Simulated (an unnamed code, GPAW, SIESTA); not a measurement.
# Ionic dielectric constant of stishovite along the c axis from formal and Born charges

## Problem

Silica with space group P4₂/mnm is stishovite, the dense rutile-type form in which each silicon atom has six oxygen neighbours. Permittivities measured on quartz or silica glass cannot be carried over to it, because both the density and the lattice vibrations differ. Anyone who builds a charge model for this phase must also decide which charge the ions should carry when a field displaces them: the formal valence, or the Born effective charge, which measures the dipole made by a small shift.

The data describe a static lattice, computed in the local density approximation (LDA). The starting structure was taken from the Materials Project.

| quantity | symbol | value | unit | origin |
| --- | --- | --- | --- | --- |
| volume of the primitive cell | $\Omega$ | 45.943 | Å³ | computed [1] |
| electronic dielectric constant along this axis | $\varepsilon_\infty$ | 3.552 | – | computed [1] |
| transverse frequency of polar mode 1 | $\omega_1$ | 657.0 | cm⁻¹ | computed [1] |

[1] Computed: unnamed code, DFT LDA, scalar-relativistic, plane waves, PAW.

Constants: $e$ = 1.6022×10⁻¹⁹ C; $u$ = 1.6605×10⁻²⁷ kg; $e^2/4\pi\varepsilon_0$ = 14.4 eV Å; $c$ = 2.9979×10⁸ m/s.

Atoms of the cell: mass (tabulated), formal charge (formal valence), Born charge along the axis, and the component along the axis of each mode's unit eigenvector of the mass-weighted matrix (computed: unnamed code, DFT LDA, scalar-relativistic, plane waves, PAW):

| atom | mass (u) | formal charge | Born charge | e, mode 1 |
| --- | --- | --- | --- | --- |
| Si | 28.09 | 4 | 4.065 | 0.516 |
| Si | 28.09 | 4 | 4.065 | 0.516 |
| O | 16.00 | −2 | −2.033 | −0.342 |
| O | 16.00 | −2 | −2.033 | −0.342 |
| O | 16.00 | −2 | −2.033 | −0.342 |
| O | 16.00 | −2 | −2.033 | −0.342 |

The runs behind the computed values (settings):

| task | program | k mesh | cutoff | occupations | volume an atom (Å³) | gap on the mesh (eV) |
| --- | --- | --- | --- | --- | --- | --- |
| phonons by linear response | unnamed code | 6×6×8 | 420 eV | fixed | 7.6570 | 5.81 |

1. Derive the ionic part of the static dielectric constant from the energy of a harmonic crystal in a uniform field.
2. Show that only one optical mode answers a field along c, and find how its charge depends on the charge of silicon.
3. Evaluate the ionic part with formal charges.
4. Evaluate it with Born charges, and add the electronic part.
5. Compare both values with the full calculation. Does the result show that the ions are rigid point charges?

## Solution

### From the energy to the permittivity

Let $s_\kappa$ be the shift of atom $\kappa$ along c, $eZ_\kappa$ the dipole made per unit shift, and $E$ the macroscopic field inside the crystal. To second order in both, the energy of one cell is

$$F=\frac12\sum_{\kappa\kappa'}C_{\kappa\kappa'}s_\kappa s_{\kappa'}-eE\sum_\kappa Z_\kappa s_\kappa-\frac12\varepsilon_0\Omega(\varepsilon_\infty-1)E^2 .$$

Stopping at this order is the harmonic, linear approximation. The force constants $C_{\kappa\kappa'}$ are those at zero macroscopic field, so they give the transverse frequencies. The cell is held fixed, which costs nothing at this order: the crystal has inversion symmetry, so no strain can be linear in the field.

The normal modes follow from

$$s_\kappa=\sum_j\frac{e_{\kappa j}Q_j}{\sqrt{M_\kappa}},\qquad \sum_{\kappa'}\frac{C_{\kappa\kappa'}}{\sqrt{M_\kappa M_{\kappa'}}}e_{\kappa' j}=\omega_j^2e_{\kappa j},\qquad \sum_\kappa e_{\kappa j}^2=1 .$$

Here $e_{\kappa j}$, with indices, is an eigenvector component, and $e$ alone is the elementary charge. The energy separates into

$$F=\sum_j\left(\frac12\omega_j^2Q_j^2-eEp_jQ_j\right)-\frac12\varepsilon_0\Omega(\varepsilon_\infty-1)E^2,\qquad p_j=\sum_\kappa\frac{Z_\kappa e_{\kappa j}}{\sqrt{M_\kappa}} .$$

A rigid translation has $e_\kappa\propto\sqrt{M_\kappa}$, so its mode charge is proportional to $\sum_\kappa Z_\kappa=0$ and it drops out. For every other mode, $\partial F/\partial Q_j=0$ gives $Q_j=ep_jE/\omega_j^2$. The polarization is

$$P=-\frac1\Omega\frac{\partial F}{\partial E}=\frac e\Omega\sum_jp_jQ_j+\varepsilon_0(\varepsilon_\infty-1)E .$$

Inserting $Q_j$ and using $\varepsilon_s=1+P/(\varepsilon_0E)$,

$$\varepsilon_s=\varepsilon_\infty+\Delta\varepsilon,\qquad \Delta\varepsilon=\frac{e^2}{\varepsilon_0\Omega}\sum_j\frac{p_j^2}{\omega_j^2}.$$

### The single mode along c

The symmetry operations that leave a field along c unchanged carry the two silicon atoms into each other, and likewise the four oxygen atoms. Each species therefore moves as one along c. Sideways shifts vanish: every atom lies on a mirror plane normal to c, and that mirror reverses the field but not a sideways shift, whereas a linear response must reverse with the field.

Two patterns remain, the translation and one optical mode. The optical mode must be orthogonal to the translation:

$$2\sqrt{M_{\rm Si}}\,e_{\rm Si}+4\sqrt{M_{\rm O}}\,e_{\rm O}=0 .$$

With normalization, this fixes the eigenvector from the masses alone. Neutrality requires $Z_{\rm O}=-Z_{\rm Si}/2$, so

$$p_1=2Z_{\rm Si}\left(\frac{e_{\rm Si}}{\sqrt{M_{\rm Si}}}-\frac{e_{\rm O}}{\sqrt{M_{\rm O}}}\right).$$

At a given frequency, $\Delta\varepsilon$ is thus proportional to $Z_{\rm Si}^2$.

### Formal charges

For $\Omega$ in Å³, $p$ in $e/\sqrt u$ and $\omega$ as a wavenumber in cm⁻¹, the constants combine into

$$K=\frac{e^2}{\varepsilon_0\,u\,\text{Å}^3(2\pi c)^2}.$$

In the numerator, $e^2/\varepsilon_0=4\pi\times14.4$ eV Å, and $1.6022\times10^{-19}$ converts eV to J. Dividing Å by Å³ leaves $10^{-20}$ m² in the denominator, and the factor 100 converts cm⁻¹ to m⁻¹:

$$K=\frac{4\pi\times14.4\times1.6022\times10^{-19}}{1.6605\times10^{-27}\times10^{-20}\times(2\pi\times2.9979\times10^{8}\times100)^2}=4.9210\times10^{7}\ \text{cm}^{-2}\,\text{Å}^3\,u/e^2 .$$

The mode charge is

$$p_1^{\rm f}=2\times\frac{4\times0.516}{\sqrt{28.09}}+4\times\frac{(-2)(-0.342)}{\sqrt{16.00}}=0.7789+4\times0.1710=1.46\ e/\sqrt u .$$

Both terms are positive because opposite charges move in opposite directions. Then

$$\Delta\varepsilon^{\rm f}=\frac{K}{\Omega}\frac{(p_1^{\rm f})^2}{\omega_1^2}=\frac{4.9210\times10^{7}}{45.943}\times\frac{1.46^2}{657.0^2}=5.29 .$$

All units cancel, as they must.

### Born charges

The Born charges of one SiO₂ unit sum to $4.065-2.033-2.033=-0.001$, which is zero within rounding. They give

$$p_1^{\rm b}=2\times\frac{4.065\times0.516}{\sqrt{28.09}}+4\times\frac{(-2.033)(-0.342)}{\sqrt{16.00}}=0.7915+4\times0.1738=1.49\ e/\sqrt u ,$$

$$\Delta\varepsilon^{\rm b}=\frac{4.9210\times10^{7}}{45.943}\times\frac{1.49^2}{657.0^2}=5.51 .$$

The static dielectric constant along c is then

$$\varepsilon_s=3.552+5.51=9.06 .$$

### What the agreement tests

| quantity | estimate | reference | unit | estimate less reference |
| --- | --- | --- | --- | --- |
| ionic part with formal charges, against the relaxed-ion response of the full calculation | 5.29 | 5.48 (a) | – | −0.19 (−3.5 %) |
| ionic part with Born charges, against the same | 5.51 | 5.48 (a) | – | +0.030 (+0.5 %) |

(a) Full calculation, as in [1].

The reference is the relaxed-ion response from the same LDA calculation, not a measurement. With Born charges the program evaluates the same sum, so that line checks only the hand working. Rounding $p_1$ to three figures can shift $\Delta\varepsilon$ by about 0.04, and the two values agree within this.

The formal-charge value is low by more than rounding allows. The cause follows from the derivation: the formal charge of silicon, 4, is smaller than its Born charge, 4.065, by rather less than 2 %, and squaring the charge makes this about 3 % in $\Delta\varepsilon$. Rounding accounts for the rest.

The charge that belongs in the sum is the Born charge, since $Z_\kappa$ was defined by the dipole of a small shift. Formal charges suffice for an estimate along this axis, but this does not make the ions rigid. Rigid point ions would have $\varepsilon_\infty=1$, whereas the computed value is 3.552, so the electron clouds do deform. A Born charge can also exceed the static charge when charge flows along a bond. For a pair with charge $q(R)$ at distance $R$,

$$\frac{d(qR)}{dR}=q+R\frac{dq}{dR}.$$

A partly covalent Si–O bond can thus have a static charge below the formal one and still respond with nearly the formal charge. That this happens in stishovite is plausible, but the present numbers do not separate the two terms. For motion across c the formal charges serve less well: there the full calculation gives oxygen a Born charge between roughly −1.3 and −2.5, depending on the direction of the shift.

Both estimates share the computed frequency. LDA frequencies of stiff oxides are commonly wrong by a few per cent, and $\Delta\varepsilon\propto1/\omega_1^2$ doubles that error. For a real crystal, this doubt is at least as large as the difference between the two sets of charges.

### Range of validity

- **Temperature and pressure.** A harmonic mode has the same static response at every temperature, so heating acts through thermal expansion and anharmonicity. Strong heating at ordinary pressure destroys this metastable phase. Under high compression a soft mode leads to an orthorhombic structure; that mode is non-polar and does not enter the sum, but beyond the transition the modes and charges must be computed anew.
- **Frequency and field strength.** The field must vary slowly compared with the polar mode, which lies at roughly 20 THz. Well above it the ions no longer follow, and the electronic part remains. In very strong fields the terms beyond second order in $F$ matter.
- **Size.** The crystal must be many cells across. In smaller grains, surface layers with their own modes and charges take over.
- **Doping.** The formula describes an insulator. Mobile carriers add conduction and screening, which dominate the response at low frequency.
- **Coupling.** If a polar mode were nearly soft, its anharmonic coupling to other modes would set the response, and $1/\omega^2$ with a fixed harmonic frequency would fail. The stiff mode found here is far from that limit.

Measured cost of this study's runs, whether or not they are used above (LDA, SiO2, 6 atoms, k-mesh 6×6×8), on shared hosts:

| program | run | cutoff | basis | hardware | runs | wall time |
| --- | --- | --- | --- | --- | --- | --- |
| unnamed code | cell relaxation | 420 eV | – | 4 threads of Intel Xeon Platinum 8375C at 2.90GHz (Ice Lake) | 3 | 1.5 to 5.5 s each |
| unnamed code | DFPT phonons | 420 eV | – | 4 threads of Intel Xeon Platinum 8375C at 2.90GHz (Ice Lake) | 1 | 27 s |
